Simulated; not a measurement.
**A failed many-body run on MgSiN2 (Pna2_1)**

A first try at the G0W0 gap of MgSiN2 (Pna2_1), what the program said, and an input that works.

Program: an electronic-structure code. Level of theory: G0W0 on LDA, plane waves, PAW; PAW set soft_1. Results are calculated unless marked as measured.

### Step 1. Set-up

It takes space group Pna2_1 (No. 33, orthorhombic). Conventional cell: a = 5.271 Å, b = 6.469 Å, c = 4.984 Å, α = 90.00°, β = 90.00°, γ = 90.00°. Nearest to Mg lie 4 N at 2.06 to 2.13 Å. Nearest to Si lie 4 N at 1.73 to 1.77 Å. N has 2 Si at 1.73 to 1.74 Å and 2 Mg at 2.06 to 2.07 Å nearest. Nearest to N lie 2 Si at 1.76 to 1.77 Å and 2 Mg at 2.10 to 2.13 Å. Farther neighbours and most contacts between anions are not listed.

Coordinates:

```xyz
16
Lattice="5.2708 0.0000 0.0000 0.0000 6.4692 0.0000 0.0000 0.0000 4.9840" Properties=species:S:1:pos:R:3 pbc="T T T"
Mg    0.4453    4.0274    4.9172
Mg    4.8255    2.4418    2.4252
Mg    2.1901    0.7928    2.4252
Mg    3.0807    5.6764    4.9172
Si    0.3653    0.8080    0.0000
Si    4.9055    5.6612    2.4920
Si    2.2701    4.0426    2.4920
Si    3.0007    2.4266    0.0000
N     0.2559    0.6186    1.7304
N     5.0149    5.8506    4.2225
N     2.3795    3.8532    4.2225
N     2.8913    2.6160    1.7304
N     0.5724    4.2390    2.0444
N     4.6984    2.2301    4.5364
N     2.0630    1.0045    4.5364
N     3.2077    5.4647    2.0444
```

The cell and positions come from the Crystallography Open Database and are kept as given unless a step says otherwise.

### Step 2. First try

File input.yaml:

```yaml
crystal:
  lattice:
    - [5.27078, 0.0, 0.0]
    - [0.0, 6.46916, 0.0]
    - [0.0, 0.0, 4.98401]
  atoms:
    - { symbol: Mg, position: [0.08448, 0.62255, 0.9866] }
    - { symbol: Mg, position: [0.91552, 0.37745, 0.4866] }
    - { symbol: Mg, position: [0.41552, 0.12255, 0.4866] }
    - { symbol: Mg, position: [0.58448, 0.87745, 0.9866] }
    - { symbol: Si, position: [0.0693, 0.1249, 0.0] }
    - { symbol: Si, position: [0.9307, 0.8751, 0.5] }
    - { symbol: Si, position: [0.4307, 0.6249, 0.5] }
    - { symbol: Si, position: [0.5693, 0.3751, 0.0] }
    - { symbol: "N", position: [0.04855, 0.09562, 0.3472] }
    - { symbol: "N", position: [0.95145, 0.90438, 0.8472] }
    - { symbol: "N", position: [0.45145, 0.59562, 0.8472] }
    - { symbol: "N", position: [0.54855, 0.40438, 0.3472] }
    - { symbol: "N", position: [0.10859, 0.65527, 0.4102] }
    - { symbol: "N", position: [0.89141, 0.34473, 0.9102] }
    - { symbol: "N", position: [0.39141, 0.15527, 0.9102] }
    - { symbol: "N", position: [0.60859, 0.84473, 0.4102] }
kpoints:
  mp_grid: { grid: [2, 2, 2] }
hamiltonian:
  xc: lda
  pseudopotentials: { kind: paw, paw: { folder: soft_1 }, xc_functional: pbe }
scf:
  occupations: { method: fixed }
gw:
  n_empty_bands: 179
  ecut_chi: 2
  qp_bands: [v4, c4]
  qp_kpoints: band_edges
  screening: { model: contour_deformation }
```

On the command line:

```console
$ dft run input.yaml --threads 3 --pin off --max-ram 92160MiB --backend cuda --events-out ev --progress --plain --runs-dir out --devices 1 --max-vram 13GiB
```

Numbers of over 12 decimals in the logs are rounded to 6 here.

The program printed:

```text
GPUs: using 1 of 1 available (devices: 1).
Engine: dft, x86_64-unknown-linux-gnu
Pseudopotentials: kind: paw
Pseudopotential: Mg, paw, valence charge 10, recommended cutoff 420 eV (normal), soft_1/Mg.paw
Pseudopotential: Si, paw, valence charge 4, recommended cutoff 420 eV (normal), soft_1/Si.paw
Pseudopotential: N, paw, valence charge 5, recommended cutoff 420 eV (normal), soft_1/N.paw
Functional definition: SPW92
  exchange = slater_x
  correlation = pw_c
device memory: the entry about to start is reckoned to put 3.0 GiB on a device that reports 47.3 GiB free (of which the cap on the GPU budget leaves the run 13.0 GiB)
GPU FFT provider: cuFFT
GPU libraries: cuBLAS 13.8.2, cuFFT 12.4.0, cuSOLVER 12.3.4
Crystal: 16 atoms, lattice volume = 169.942 Å³
Basis set: ecut = 420 eV, 3341 PW (Γ)
Bands: 64, of which v1, the nominal top of the filled ones, is band 48 counted from 1 (47 counted from 0)
Symmetry: 4 space group operations
Space group: Pna21 (ITA 33), of the structure as read, at distance tolerance 5.5e-5 Å
k-points: 8
Non-local potential: Mg, projectors of the file, l = 0: 3, l = 1: 2, l = 2: 1
Non-local potential: Si, projectors of the file, l = 0: 2, l = 1: 2, l = 2: 1
Non-local potential: N, projectors of the file, l = 0: 2, l = 1: 2, l = 2: 1
PAW form: soft (Blöchl's): semilocal exchange-correlation on the pseudo side does not see the compensation charge
PAW frozen core: Mg, regenerated for the run's functional, and the local potential with it (the file was generated under x = pbe(κ = 0.804, μ = 0.219515), c = pbe(β = 0.066725))
PAW frozen core: Si, regenerated for the run's functional, and the local potential with it (the file was generated under x = pbe(κ = 0.804, μ = 0.219515), c = pbe(β = 0.066725))
PAW frozen core: N, regenerated for the run's functional, and the local potential with it (the file was generated under x = pbe(κ = 0.804, μ = 0.219515), c = pbe(β = 0.066725))
PAW one-centre angular grid: Mg, 110 points (default); XC on 64 Gauss nodes
PAW one-centre angular grid: Si, 110 points (default); XC on 64 Gauss nodes
PAW one-centre angular grid: N, 110 points (default); XC on 64 Gauss nodes
Initial density: superposition of atomic densities (chi_scale 0.1, normalization cell, long waves kept (reshape's long-wave potential 0.02 eV rms))
Initial wavefunctions: pseudopotential atomic-orbital guess
GPU buffer pool allocated for 58320 grid points (all kernels)
GPU transforms: local potential and band sums: pruned to the plane-wave sphere, on 36×45×36
Functional: x = slater, c = lda
SCF iter   1: F=—  HF=-13061.442352 eV  |F-HF|=—  |Δ(HF+E_count)|=         —  Δρ=1.16e-1  dr2=2.56e1  ethr=3.10e-3  ⟨swp⟩=5.0  Hψ=1893  notcnv=0  defer=103
preconditioner: auto → Resta (q_TF=auto, 2.481 Å⁻¹)  ε∞=3.6  [insulator: Δε(μ)=5.051 eV  Ē_g=14.161 eV  n_scr=38 (ndim 8)  ℏωp=22.8 eV  f_vac=0.000  ε∞_Penn≈3.6]
SCF iter   2: F=—  HF=-13054.007392 eV  |F-HF|=—  |Δ(HF+E_count)|=    7.43e0  Δρ=4.37e-2  dr2=2.16e0  ethr=3.10e-3  ⟨swp⟩=3.6  Hψ=1133  notcnv=0  defer=106
SCF iter   3: F=—  HF=-13053.490975 eV  |F-HF|=—  |Δ(HF+E_count)|=   5.16e-1  Δρ=2.02e-2  dr2=5.21e-1  ethr=2.25e-3  ⟨swp⟩=2.0  Hψ=476  notcnv=0  defer=108
SCF iter   4: F=—  HF=-13053.365554 eV  |F-HF|=—  |Δ(HF+E_count)|=   1.25e-1  Δρ=1.98e-3  dr2=6.44e-3  ethr=5.42e-4  ⟨swp⟩=2.6  Hψ=630  notcnv=0  defer=110
SCF iter   5: F=—  HF=-13053.366109 eV  |F-HF|=—  |Δ(HF+E_count)|=   5.55e-4  Δρ=8.00e-4  dr2=8.40e-4  ethr=6.71e-6  ⟨swp⟩=2.6  Hψ=826  notcnv=0  defer=110
SCF iter   6: F=—  HF=-13053.366255 eV  |F-HF|=—  |Δ(HF+E_count)|=   1.47e-4  Δρ=4.88e-4  dr2=3.98e-4  ethr=8.75e-7  ⟨swp⟩=2.0  Hψ=707  notcnv=0  defer=110
SCF iter   7: F=—  HF=-13053.366162 eV  |F-HF|=—  |Δ(HF+E_count)|=   9.33e-5  Δρ=6.52e-5  dr2=4.51e-6  ethr=4.14e-7  ⟨swp⟩=2.0  Hψ=665  notcnv=0  defer=95
SCF iter   8: F=—  HF=-13053.366163 eV  |F-HF|=—  |Δ(HF+E_count)|=   8.08e-7  Δρ=1.32e-5  dr2=1.98e-7  ethr=4.69e-9  ⟨swp⟩=2.0  Hψ=764  notcnv=0  defer=76
SCF iter   9: F=-13053.366163 eV  HF=-13053.366163 eV  |F-HF|=1.06e-9  |Δ(HF+E_count)|=   2.30e-8  Δρ=2.50e-6  dr2=1.08e-8  ethr=1.04e-10  ⟨swp⟩=14.0  Hψ=2236  notcnv=0
SCF 1 converged in 9 iterations: F = -13053.366163 eV  dr2 = 1.08e-8
[...]
device memory: the entry about to start is reckoned to put 3.8 GiB on a device that reports 42.3 GiB free (of which the cap on the GPU budget leaves the run 13.0 GiB)
NSCF: frozen V_eff on 8 k-points
[...]
device memory: the entry about to start is reckoned to put 4.2 GiB on a device that reports 42.4 GiB free (of which the cap on the GPU budget leaves the run 13.0 GiB)
NSCF: frozen V_eff on 8 k-points
G₀W₀ screening: q 1/8
[... further progress lines ...]
SCF converged after 9 iterations
Free energy (F): -13053.366163 eV
Harris-Foulkes:  -13053.366163 eV  (|F-HF|=1.06e-9)
Internal energy: -13053.366163 eV  (E = F + TS)
E sigma→0 (E₀):  -13053.366163 eV
Fermi energy:    7.634202 eV
--- Per-component energies (eV) ---
  E_band       = -1169.437122
  E_kinetic    = 1518.119630
  E_local      = -8067.978461  (includes V_loc(G=0)·N_el)
  E_nonlocal   = 1158.319839
  E_hartree    = 2760.887162
  E_xc         = -815.094038
  E_vxc        = -948.697659  (∫ρ·V_xc dr)
  E_paw        = -4009.440770  (= ΣΔE_a)
  E_vpaw       = -350.983177  (= ΣTr[D̂ρ^β])
  E_aug_tail   = 0.006650  (compensation charges beyond the density's cutoff)
  E_ewald      = -5599.765767
  E_core_change = 1.579593  (= ΣΔE_core)
  E_smearing   = -0.000000  (= −TS)
  E_closure    = -0.000000  (closes the sum)
  Σ components = -13053.366163   (vs F -13053.366163, Δ=0.00e0)
--- Band table (eV; the first three rows and the last of 8) ---
  k-point 0: bands = [... 44 lower, 6.9986, 7.0484, 7.1421, 7.1945, 11.7612, 12.9352, 13.0922, 13.4929, ... 12 higher]
  k-point 1: bands = [... 44 lower, 6.9539, 6.9539, 7.1948, 7.1948, 12.8543, 12.8543, 13.4780, 13.4780, ... 12 higher]
  k-point 2: bands = [... 44 lower, 6.8235, 6.8235, 6.8688, 6.8688, 12.6580, 12.6580, 13.3876, 13.3876, ... 12 higher]
  k-point 7: bands = [... 44 lower, 7.2007, 7.2007, 7.2472, 7.2472, 12.9409, 12.9409, 13.7566, 13.7566, ... 12 higher]
--- G₀W₀: contour deformation, 6 samples at zero and on the imaginary axis and 1 off it, 8 q-points, 179 empty bands' worth ---
  eigenvalues of the whole cell's RPA ε∞ on this k-mesh (on a slab, of 1 + 4πα/V) = 4.6492, 4.6922, 4.7327; static W/v taken at q = 0 is 0.212938
  bands read: the sum over 227 bands ends inside a degenerate multiplet in 7 slots, whose members it reads at an even weight; the widest, k=5: bands 225 to 228 (counted from 1) at 3/4 each
  gw.qp_kpoints: band_edges: 8 of 8 stored k-points solved, in 1 pass; an edge of the gap read off the rows below is read off those points alone
    ik  band        ε_KS         Σx   Σc(E_QP)       V_xc       Z   E_QP_lin       E_QP  E_QP is
     0    45      6.9986   -21.7438     2.3064   -17.8346  0.9001     5.3778     5.3957  root
     0    46      7.0484   -21.5037     2.3261   -17.4888  0.8997     5.3394     5.3597  root
     0    47      7.1421   -21.8395     2.3106   -17.9225  0.8999     5.5176     5.5357  root
     0    48      7.1945   -21.1861     2.3130   -17.2497  0.8996     5.5525     5.5711  root
     0    49     11.7612    -9.3653    -2.3486   -14.3719  0.9033    14.4712    14.4191  root
     0    50     12.9352    -6.5653    -2.4639   -11.7577  0.9012    15.7229    15.6637  root
     0    51     13.0922    -5.9470    -2.4912   -11.2659  0.9016    15.9844    15.9199  root
     0    52     13.4929    -5.7780    -2.5034   -11.1524  0.9013    16.4317    16.3638  root
     1    45      6.9539   -21.4921     2.3167   -17.5034  0.8997     5.2621     5.2819  root
     1    46      6.9539   -21.4921     2.3167   -17.5034  0.8997     5.2621     5.2819  root
     1    47      7.1948   -20.8368     2.3153   -16.9410  0.8989     5.5964     5.6142  root
     1    48      7.1948   -20.8368     2.3153   -16.9410  0.8989     5.5964     5.6142  root
     1    49     12.8543    -6.8262    -2.4503   -11.9803  0.9018    15.6148    15.5579  root
     1    50     12.8543    -6.8262    -2.4503   -11.9803  0.9018    15.6148    15.5579  root
[...]
7    48      7.2472   -21.0591     2.3066   -17.1476  0.8994     5.6241     5.6424  root
     7    49     12.9409    -6.6339    -2.4744   -11.9014  0.9016    15.7963    15.7340  root
     7    50     12.9409    -6.6339    -2.4744   -11.9014  0.9016    15.7963    15.7340  root
     7    51     13.7566    -6.9875    -2.5365   -12.3595  0.9001    16.6595    16.5920  root
     7    52     13.7566    -6.9875    -2.5365   -12.3595  0.9001    16.6595    16.5920  root
```

Elapsed: 12 s, on 1 × NVIDIA H100 80GB HBM3 (shared by 6 runs) with 3 threads of AMD EPYC 7R13 (Zen 3), shared host; peak memory 1.2 GiB; 13 s of CPU time.

**Diagnosis.**

The run ended normally, though the input holds a fault or crude settings.

The fault: screening cutoff of a few eV. Such a cutoff keeps only a few plane waves in the dielectric matrix, so local fields and the Coulomb hole are lost.

It printed a gap of 8.35 eV, which is an artefact of the settings.

### Step 3. A better input

Now the one-shot GW correction: screening in the RPA, then the self-energy of the levels asked for. This step takes PAW set soft_1 files.

input.yaml: that of step 2 with these lines changed.

```diff
@@ -30,4 +30,4 @@
 gw:
-  n_empty_bands: 179
-  ecut_chi: 2
+  n_empty_bands: 433
+  ecut_chi: 108
   qp_bands: [v4, c4]
```

The program printed:

```text
GPUs: using 1 of 1 available (devices: 1).
[...]
GPU FFT provider: cuFFT
GPU libraries: cuBLAS 13.8.2, cuFFT 12.4.0, cuSOLVER 12.3.4
Crystal: 16 atoms, lattice volume = 169.942 Å³
Basis set: ecut = 420 eV, 3341 PW (Γ)
Bands: 64, of which v1, the nominal top of the filled ones, is band 48 counted from 1 (47 counted from 0)
Symmetry: 4 space group operations
[...]
k-points: 8
[...]
GPU buffer pool allocated for 58320 grid points (all kernels)
[...]
SCF iter   1: F=—  HF=-13061.442352 eV  |F-HF|=—  |Δ(HF+E_count)|=         —  Δρ=1.16e-1  dr2=2.56e1  ethr=3.10e-3  ⟨swp⟩=5.0  Hψ=1893  notcnv=0  defer=103
[...]
SCF iter   9: F=-13053.366163 eV  HF=-13053.366163 eV  |F-HF|=1.06e-9  |Δ(HF+E_count)|=   2.30e-8  Δρ=2.50e-6  dr2=1.08e-8  ethr=1.04e-10  ⟨swp⟩=14.0  Hψ=2236  notcnv=0
SCF 1 converged in 9 iterations: F = -13053.366163 eV  dr2 = 1.08e-8
[...]
0    45      6.9986   -21.7438     3.3061   -17.8346  0.7801     6.3918     6.3954  root
     0    46      7.0484   -21.5037     3.3624   -17.4888  0.7778     6.3915     6.3959  root
     0    47      7.1421   -21.8395     3.3250   -17.9225  0.7801     6.5467     6.5501  root
     0    48      7.1945   -21.1861     3.2861   -17.2497  0.7786     6.5398     6.5442  root
     0    49     11.7612    -9.3653    -4.0536   -14.3719  0.8143    12.7213    12.7142  root
     0    50     12.9352    -6.5653    -4.2220   -11.7577  0.8199    13.9137    13.9057  root
     0    51     13.0922    -5.9470    -4.3584   -11.2659  0.8227    14.0607    14.0527  root
     0    52     13.4929    -5.7780    -4.4086   -11.1524  0.8221    14.4670    14.4586  root
[...]
7    49     12.9409    -6.6339    -4.2839   -11.9014  0.8218    13.9328    13.9245  root
     7    50     12.9409    -6.6339    -4.2839   -11.9014  0.8218    13.9328    13.9245  root
     7    51     13.7566    -6.9875    -4.3555   -12.3595  0.8147    14.7828    14.7731  root
     7    52     13.7566    -6.9875    -4.3555   -12.3595  0.8147    14.7828    14.7731  root
[key lines of the parts left out:]
SCF converged after 9 iterations
Free energy (F): -13053.366163 eV
Fermi energy:    7.634202 eV
```

The job ended after 20 s (1 × NVIDIA H100 80GB HBM3 (shared by 6 runs) with 3 threads; peak memory 1.5 GiB).

Numbers from this step:

```
bands summed                                 : 481
RPA ε∞ on this mesh (eigenvalues)            : 4.240, 4.310, 4.335
plane waves in the screening matrix          : 439
q-points in the mesh                         : 8
G0W0 gap on the mesh                         : 5.672 eV
k of the valence top                         : 0, -0.5, -0.5
k of the conduction bottom                   : 0, 0, 0
starting gap on the mesh                     : 4.127 eV
Z at the valence top                         : 0.7785
Z at the conduction bottom                   : 0.8143
least direct G0W0 gap on the computed points : 6.164 eV
```

The gap on the mesh goes from 4.13 eV to 5.67 eV, a correction of +1.55 eV. Between the two edge states, bare exchange in place of the xc potential would open the gap by 8.85 eV, and correlation takes back 7.31 eV.

### Step 4. Outcome

| Quantity | Value |
| --- | --- |
| first try | converged after 12 s |
| better run | G0W0 gap on the mesh 5.67 eV (2×2×2 mesh, 433 empty bands, screening to 108 eV, PAW set soft_1 files) |

**Reading.** The second run differs in: empty bands and screening cutoff (eV). Bands and cutoff are finite, so the gap is not at the basis limit. The miss can reach some tenths of an eV and take either sign; the mesh is an error of its own. The 2×2×2 mesh is coarse for this cell (its supercell is 10 Å along the shortest edge). The RPA ε∞ on it, from the LDA start, is 4.24, 4.31 and 4.34; such meshes misread the long-range screening, most where the gap is narrow.

[Paths, hosts, dates, memory and timing lines, banners, echoed tables and standing remarks are left out of the program output.]

[Logs are printed without paths, hosts, clocks, repeated set-up lines and the standing remarks that a program may print on its own settings, such as how far it seeks lower states.]

[Runs of the session that timed out or met a known fault of the program may be left out.]

[Cells called generated may have been cut or substituted from an entry of the Crystallography Open Database or the Materials Project.]

[Hosts, paths, dates, database ids (printed as entryN), source tags and the programs' standing remarks are cut or masked in the printed files.]
